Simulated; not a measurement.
# One crystal, many levels of theory: LiBr (Fm-3m), part 2 of 2

What gap does each level of theory give for LiBr (Fm-3m), and in what time?

Density functionals, hybrids and G0W0, plane waves, PAW. Known limits of the many-body steps: finite bands, screening cutoff and k mesh; no spin-orbit coupling in G0W0.

So far. Step 6 (PBE0 on the 4×4×4 mesh): Over mesh and listed points the gap is 6.848 eV, from k = (0.075, 0.075, 0.150) to k = Γ. The least direct gap found is 6.855 eV, at k = Γ. On the 4×4×4 mesh alone the same run gives 6.855 eV, so that mesh misses an edge of PBE0: 6.855 − 6.848 = +0.007 eV. PBE0 against HSE06: 6.848 − 6.152 = +0.696 eV, with the same mesh, files and cutoff, and both edges at the same k points.

In doubt: masses and optical values from hybrid runs of this build are listed as unsure (steps 9, 10), which bears on the screening that GW takes from such a start.

### 8. G0W0@PBE, 6×6×6 mesh, 267 empty bands, screening to 200 eV, PAW set soft_1 files

G0W0 replaces the xc potential by a self-energy built once from the orbitals of the start. Levels are corrected in the window of bands that the input names, at points of the mesh.

This step: G0W0 on PBE, plane waves, PAW; PAW set soft_1.

The input, input.yaml:

```yaml
crystal:
  lattice:
    - [0.0, 2.75065, 2.75065]
    - [2.75065, 0.0, 2.75065]
    - [2.75065, 2.75065, 0.0]
  atoms:
    - { symbol: Li, position: [0.0, 0.0, 0.0] }
    - { symbol: Br, position: [0.5, 0.5, 0.5] }
kpoints:
  mp_grid: { grid: [6, 6, 6] }
hamiltonian:
  xc: pbe
  pseudopotentials: { kind: paw, paw: { folder: soft_1 } }
scf:
  occupations: { method: fixed }
gw:
  n_empty_bands: 267
  ecut_chi: 200.0
  qp_bands: [v2, c2]
  qp_kpoints: band_edges
  screening: { model: contour_deformation }
```

Launch:

```console
> dft run input.yaml --threads 24 --pin off --max-ram 82944MiB --backend cuda --events-out ev --progress --plain --runs-dir out --devices 1 --max-vram 78GiB
```

Numbers of over 12 decimals in the logs are rounded to 6 here.

The program printed:

```text
GPUs: using 1 of 1 available (devices: 1).
[...]
GPU FFT provider: cuFFT
GPU libraries: cuBLAS 13.8.1, cuFFT 12.4.0, cuSOLVER 12.3.2
[...]
Crystal: 2 atoms, lattice volume = 41.623 Å³
Basis set: ecut = 420 eV, 869 PW (Γ)
Bands: 9, of which v1, the nominal top of the filled ones, is band 5 counted from 1 (4 counted from 0)
Symmetry: 48 space group operations
[...]
k-points: 16 of 216
[...]
1     7     11.6253    -4.7398    -4.0188    -9.4092  0.8203    12.2808    12.2759  root
[...]
14     4      0.2888   -18.0684     2.3688   -13.8781  0.7879    -1.5792    -1.5328  root
    14     5      1.2181   -19.0038     2.1177   -15.1248  0.7948    -0.5808    -0.5432  root
    14     6      9.7268    -4.6929    -3.8604    -9.2420  0.8291    10.4202    10.4156  root
    14     7      9.9356    -5.2927    -3.8327    -9.8403  0.8254    10.6555    10.6504  root
[key lines of the parts left out:]
SCF converged after 6 iterations
Free energy (F): -2990.973283 eV
Fermi energy:    2.048908 eV
```

Wall time 7.9 s (1 × NVIDIA GB200 (shared by 2 runs) with 24 threads of Arm Neoverse V2, shared host); peak memory 1.2 GiB; 22 s of CPU time.

This step gave:

| Item | Value |
| --- | --- |
| bands summed | 272 |
| RPA ε∞ on this mesh (eigenvalues) | 3.163, 3.163, 3.163 |
| plane waves in the screening matrix | 283 |
| G0W0 gap over the corrected points | 7.200 eV |
| k of the valence top | 0, 0, 0 |
| k of the conduction bottom | 0, 0, 0 |
| starting gap on the mesh | 4.939 eV |
| Z at the valence top | 0.7996 |
| Z at the conduction bottom | 0.8380 |
| least direct G0W0 gap over the corrected points | 7.200 eV |

Over 12 of 16 irreducible mesh points the G0W0 gap is 7.200 eV, direct, at k = Γ. The PBE gap of this run on the mesh is 4.939 eV. The two states that bound the G0W0 gap lie that far apart at the start, so the correction of the gap is 7.200 − 4.939 = +2.261 eV.

### 9. G0W0@HSE06, 6×6×6 mesh, 124 empty bands, screening to 120 eV, PAW set soft_1 files

This step: G0W0 on HSE06, plane waves, PAW; PAW set soft_1.

input.yaml, as its differences from that of step 8:

```diff
@@ -11,3 +11,3 @@
 hamiltonian:
-  xc: pbe
+  xc: hse06
   pseudopotentials: { kind: paw, paw: { folder: soft_1 } }
@@ -16,4 +16,4 @@
 gw:
-  n_empty_bands: 267
-  ecut_chi: 200.0
+  n_empty_bands: 124
+  ecut_chi: 120
   qp_bands: [v2, c2]
```

The program printed:

```text
GPUs: using 1 of 1 available (devices: 1).
[...]
Crystal: 2 atoms, lattice volume = 41.623 Å³
Basis set: ecut = 420 eV, 869 PW (Γ)
Bands: 9, of which v1, the nominal top of the filled ones, is band 5 counted from 1 (4 counted from 0)
Symmetry: 48 space group operations
[...]
k-points: 16 of 216
[...]
1     5      1.1521   -19.8155     1.8331   -17.0100  0.8249     0.1724     0.1797  root
     1     6      8.1803    -6.1556    -3.4095   -10.0979  0.8544     8.7149     8.7131  root
     1     7     12.0934    -4.6014    -3.6823    -8.8073  0.8437    12.6193    12.6170  root
[...]
14     4     -0.6541   -18.1775     2.1470   -14.9393  0.8152    -1.7569    -1.7453  root
    14     5      0.3375   -19.0605     1.9664   -16.0587  0.8211    -0.7071    -0.6979  root
    14     6     10.1812    -4.5882    -3.5615    -8.7080  0.8504    10.7418    10.7395  root
    14     7     10.3809    -5.1067    -3.5322    -9.2254  0.8478    10.9701    10.9675  root
```

Wall time 9.9 s (1 × NVIDIA GB200 (shared by 2 runs) with 24 threads); peak memory 1.2 GiB.

This step gave:

```
bands summed                                    : 129
RPA ε∞ on this mesh (eigenvalues)               : 2.800, 2.800, 2.800
plane waves in the screening matrix             : 137
G0W0 gap over the corrected points              : 7.622 eV
k of the valence top                            : 0, 0, 0
k of the conduction bottom                      : 0, 0, 0
starting gap on the mesh                        : 6.152 eV
Z at the valence top                            : 0.8253
Z at the conduction bottom                      : 0.8576
least direct G0W0 gap over the corrected points : 7.622 eV
```

Over 12 of 16 irreducible mesh points the G0W0 gap is 7.622 eV, direct, at k = Γ. The HSE06 gap of this run on the mesh is 6.152 eV. The two states that bound the G0W0 gap lie that far apart at the start, so the correction of the gap is 7.622 − 6.152 = +1.470 eV. G0W0@HSE06 against G0W0@PBE with 129 bands (a further run, in the table below): 7.622 − 7.069 = +0.553 eV, with the same mesh, files and cutoffs, and both edges at the same k points.

### 10. G0W0@PBE0, 6×6×6 mesh, 124 empty bands, screening to 120 eV, PAW set soft_1 files

This step: G0W0 on PBE0, plane waves, PAW; PAW set soft_1.

input.yaml, as its differences from that of step 9:

```diff
@@ -11,3 +11,3 @@
 hamiltonian:
-  xc: hse06
+  xc: pbe0
   pseudopotentials: { kind: paw, paw: { folder: soft_1 } }
```

The program printed:

```text
GPUs: using 1 of 1 available (devices: 1).
[...]
Crystal: 2 atoms, lattice volume = 41.623 Å³
Basis set: ecut = 420 eV, 869 PW (Γ)
Bands: 9, of which v1, the nominal top of the filled ones, is band 5 counted from 1 (4 counted from 0)
Symmetry: 48 space group operations
[...]
k-points: 16 of 216
[...]
1     5      0.7694   -19.8137     1.7245   -17.3836  0.8348     0.0604     0.0637  root
     1     6      8.5012    -6.1586    -3.3135    -9.7768  0.8626     8.8064     8.8059  root
     1     7     12.4464    -4.5893    -3.5662    -8.4371  0.8531    12.7285    12.7280  root
[...]
14     4     -1.0688   -18.1724     2.0152   -15.3433  0.8262    -1.8881    -1.8826  root
    14     5     -0.0579   -19.0597     1.8485   -16.4465  0.8314    -0.8269    -0.8226  root
    14     6     10.5279    -4.5880    -3.4537    -8.3572  0.8589    10.8440    10.8434  root
    14     7     10.7392    -5.0955    -3.4223    -8.8528  0.8566    11.0748    11.0741  root
```

Run time: 8 s. Hardware: 1 × NVIDIA GB200 (shared by 2 runs) with 24 threads; peak memory 1.3 GiB.

Numbers from this step:

* bands summed: 129
* RPA ε∞ on this mesh (eigenvalues): 2.688, 2.688, 2.688
* plane waves in the screening matrix: 137
* G0W0 gap over the corrected points: 7.826 eV
* k of the valence top: 0, 0, 0
* k of the conduction bottom: 0, 0, 0
* starting gap on the mesh: 6.842 eV
* Z at the valence top: 0.8351
* Z at the conduction bottom: 0.8655
* least direct G0W0 gap over the corrected points: 7.826 eV

Over 12 of 16 irreducible mesh points the G0W0 gap is 7.826 eV, direct, at k = Γ. The PBE0 gap of this run on the mesh is 6.842 eV. The two states that bound the G0W0 gap lie that far apart at the start, so the correction of the gap is 7.826 − 6.842 = +0.984 eV. G0W0@PBE0 against G0W0@HSE06 with 129 bands: 7.826 − 7.622 = +0.204 eV, with the same mesh, files and cutoffs, and both edges at the same k points.

### 11. The ladder

Each gap is the least one over the points named; times are wall times on shared hosts, not benchmarks. A G0W0 time includes the run's own self-consistent start. Runs with listed points see these and the mesh alone, so an edge that moves elsewhere is missed. Rows marked * are further runs, not shown as steps, whose inputs differ from the G0W0 step on the same start in the columns given; solver thresholds can differ too.

| level | mesh | files, cutoff | bands summed, screening | points | gap (eV) | valence top | conduction bottom | least direct gap (eV) | time |
| --- | --- | --- | --- | --- | --- | --- | --- | --- | --- |
| LDA | 8×8×8 | soft_1 PAW, 420 eV | - | mesh and listed points | 4.637 | (0.075, 0.075, 0.150) | Γ | 4.644 | 1.9 s |
| PBE | 8×8×8 | soft_1 PAW, 420 eV | - | mesh and path | 4.933 | (0.075, 0.075, 0.150) | Γ | 4.939 | 2.1 s |
| PBE+SOC | 8×8×8 | soft_1 PAW, 420 eV | - | mesh and listed points | 4.763 | Γ | Γ | 4.763 | 2.8 s |
| HSE06 | 4×4×4 | soft_1 PAW, 420 eV | - | mesh and listed points | 6.152 | (0.075, 0.075, 0.150) | Γ | 6.156 | 4.2 s |
| PBE0 | 4×4×4 | soft_1 PAW, 420 eV | - | mesh and listed points | 6.848 | (0.075, 0.075, 0.150) | Γ | 6.855 | 3.1 s |
| DDH-PBE0 | 4×4×4 | soft_1 PAW, 420 eV | - | mesh and listed points | 7.178 | (0.075, 0.075, 0.150) | Γ | 7.184 | 4.7 s |
| G0W0@PBE* | 6×6×6 | soft_1 PAW, 420 eV | 48, 60 eV | 12 of 16 irreducible mesh points | 6.814 | Γ | Γ | 6.814 | 3.1 s |
| G0W0@PBE* | 6×6×6 | soft_1 PAW, 420 eV | 129, 120 eV | 12 of 16 irreducible mesh points | 7.069 | Γ | Γ | 7.069 | 3.7 s |
| G0W0@PBE | 6×6×6 | soft_1 PAW, 420 eV | 272, 200 eV | 12 of 16 irreducible mesh points | 7.200 | Γ | Γ | 7.200 | 7.9 s |
| G0W0@PBE* | 4×4×4 | soft_1 PAW, 420 eV | 129, 120 eV | 7 of 8 irreducible mesh points | 7.063 | Γ | Γ | 7.063 | 1.9 s |
| G0W0@HSE06 | 6×6×6 | soft_1 PAW, 420 eV | 129, 120 eV | 12 of 16 irreducible mesh points | 7.622 | Γ | Γ | 7.622 | 9.9 s |
| G0W0@PBE0 | 6×6×6 | soft_1 PAW, 420 eV | 129, 120 eV | 12 of 16 irreducible mesh points | 7.826 | Γ | Γ | 7.826 | 8 s |

### 12. Summary of results

- LDA, over mesh and listed points: 4.637 eV
- PBE, over mesh and path: 4.933 eV
- PBE+SOC, over mesh and listed points: 4.763 eV
- HSE06, over mesh and listed points: 6.152 eV
- PBE0, over mesh and listed points: 6.848 eV
- DDH-PBE0, over mesh and listed points: 7.178 eV
- G0W0@PBE (272 bands, 6×6×6), over 12 of 16 irreducible mesh points: 7.200 eV
- G0W0@HSE06, over 12 of 16 irreducible mesh points: 7.622 eV
- G0W0@PBE0, over 12 of 16 irreducible mesh points: 7.826 eV
- known limits: finite bands, screening cutoff and k mesh; no spin-orbit coupling in G0W0

In words: The rows run from 4.637 eV (LDA) to 7.826 eV (G0W0@PBE0). They differ in mesh, bands and screening cutoff of G0W0 and the points over which the gap was sought as well as in level, so only pairs that share these are like for like. PBE against LDA: 4.933 − 4.637 = +0.296 eV, with the same mesh, files and cutoff, and both edges at the same k points. PBE0 against HSE06: 6.848 − 6.152 = +0.696 eV, with the same mesh, files and cutoff, and both edges at the same k points. DDH-PBE0 against PBE0: 7.178 − 6.848 = +0.330 eV, with the same mesh, files and cutoff, and both edges at the same k points. G0W0@HSE06 against G0W0@PBE with 129 bands: 7.622 − 7.069 = +0.553 eV, with the same mesh, files and cutoffs, and both edges at the same k points. G0W0@PBE0 against G0W0@HSE06 with 129 bands: 7.826 − 7.622 = +0.204 eV, with the same mesh, files and cutoffs, and both edges at the same k points. The dielectric-dependent hybrid took 0.292 of exact exchange, against 0.25 in PBE0. G0W0@PBE (272 bands, 6×6×6) moves the gap of its own start on the mesh by 7.200 − 4.939 = +2.261 eV, between the same two levels. Over mesh and path, PBE puts the valence top at k = (0.075, 0.075, 0.150), where no G0W0 correction was computed. The G0W0 gap over the whole zone is therefore not known from this run; at its settings it can only be equal to or under the 7.200 eV found, and no correction is carried over from another point. For the start itself the gap is 4.933 eV over mesh and path and 4.939 eV on the mesh of the G0W0 run, in runs that differ in mesh (8×8×8 and 6×6×6). G0W0@HSE06 moves the gap of its own start on the mesh by 7.622 − 6.152 = +1.470 eV, between the same two levels. Over mesh and listed points, HSE06 puts the valence top at k = (0.075, 0.075, 0.150), which is no corrected point. The start's gap on the mesh of the G0W0 run, 6.152 eV, is no wider than the 6.152 eV found there (the runs differ in mesh (4×4×4 and 6×6×6)), so it is not shown that this mesh misses an edge. Levels at other points were not corrected, so a lower G0W0 gap elsewhere in the zone is not ruled out. G0W0@PBE0 moves the gap of its own start on the mesh by 7.826 − 6.842 = +0.984 eV, between the same two levels. Over mesh and listed points, PBE0 puts the valence top at k = (0.075, 0.075, 0.150), which is no corrected point. The start's gap on the mesh of the G0W0 run, 6.842 eV, is no wider than the 6.848 eV found there (the runs differ in mesh (4×4×4 and 6×6×6)), so it is not shown that this mesh misses an edge. Levels at other points were not corrected, so a lower G0W0 gap elsewhere in the zone is not ruled out. What spin-orbit coupling does to the G0W0 levels was not computed, so no sum with the G0W0 gap is formed. For G0W0@PBE: from 48 bands and 60 eV to 272 bands and 200 eV the gap moves by 7.200 − 6.814 = +0.386 eV (rung by rung 6.814, 7.069, 7.200 eV); bands and screening cutoff rise together, so their parts are not told apart. A line in one over the bands through the two highest rungs gives 7.200 + (7.200 − 7.069) × 129 / (272 − 129) = 7.318 eV, and through the pair below 7.069 + (7.069 − 6.814) × 48 / (129 − 48) = 7.220 eV. The two differ by 0.098 eV, not under the 0.030 eV asked, so the law does not hold well over these rungs and the limit is not known. The other G0W0 rows are shown at one basis each (129 bands), so their distance from the limit is not known here. With the 4×4×4 mesh in place of the 6×6×6 mesh and all else as in the G0W0@PBE row with 129 bands, the gap differs by 7.063 − 7.069 = −0.006 eV, and that of the start by 4.936 − 4.939 = −0.003 eV. The G0W0 runs are scalar-relativistic. G0W0@PBE runs of this series with other atomic data on the same mesh, not shown as steps, give 7.079 eV (hard PAW, 780 eV, 134 bands, screening to 120 eV; the table's row with the same empty bands and screening cutoff has 7.069 eV); where bands and cutoffs differ too, the part of the files is not isolated.

[Paths, hosts, dates, memory and timing lines, banners, echoed tables and standing remarks are left out of the program output.]

[Logs are printed without paths, hosts, clocks, repeated set-up lines and the standing remarks that a program may print on its own settings, such as how far it seeks lower states.]

[Runs of the session that timed out or met a known fault of the program may be left out.]

[Cells called generated may have been cut or substituted from an entry of the Crystallography Open Database or the Materials Project.]

[Hosts, paths, dates, database ids (printed as entryN), source tags and the programs' standing remarks are cut or masked in the printed files.]

[Where an RPA ε∞ is given, it is that of the G0W0 mesh and is not shown converged in it. Names of k-points follow the symmetry that the program found, which can be lower than the space group named. Band edges on a path are those of the sampled points; other points can move an edge, and change direct to indirect where valleys lie close.]

[Hybrid gaps are those of their k-mesh and are not shown converged in it.]
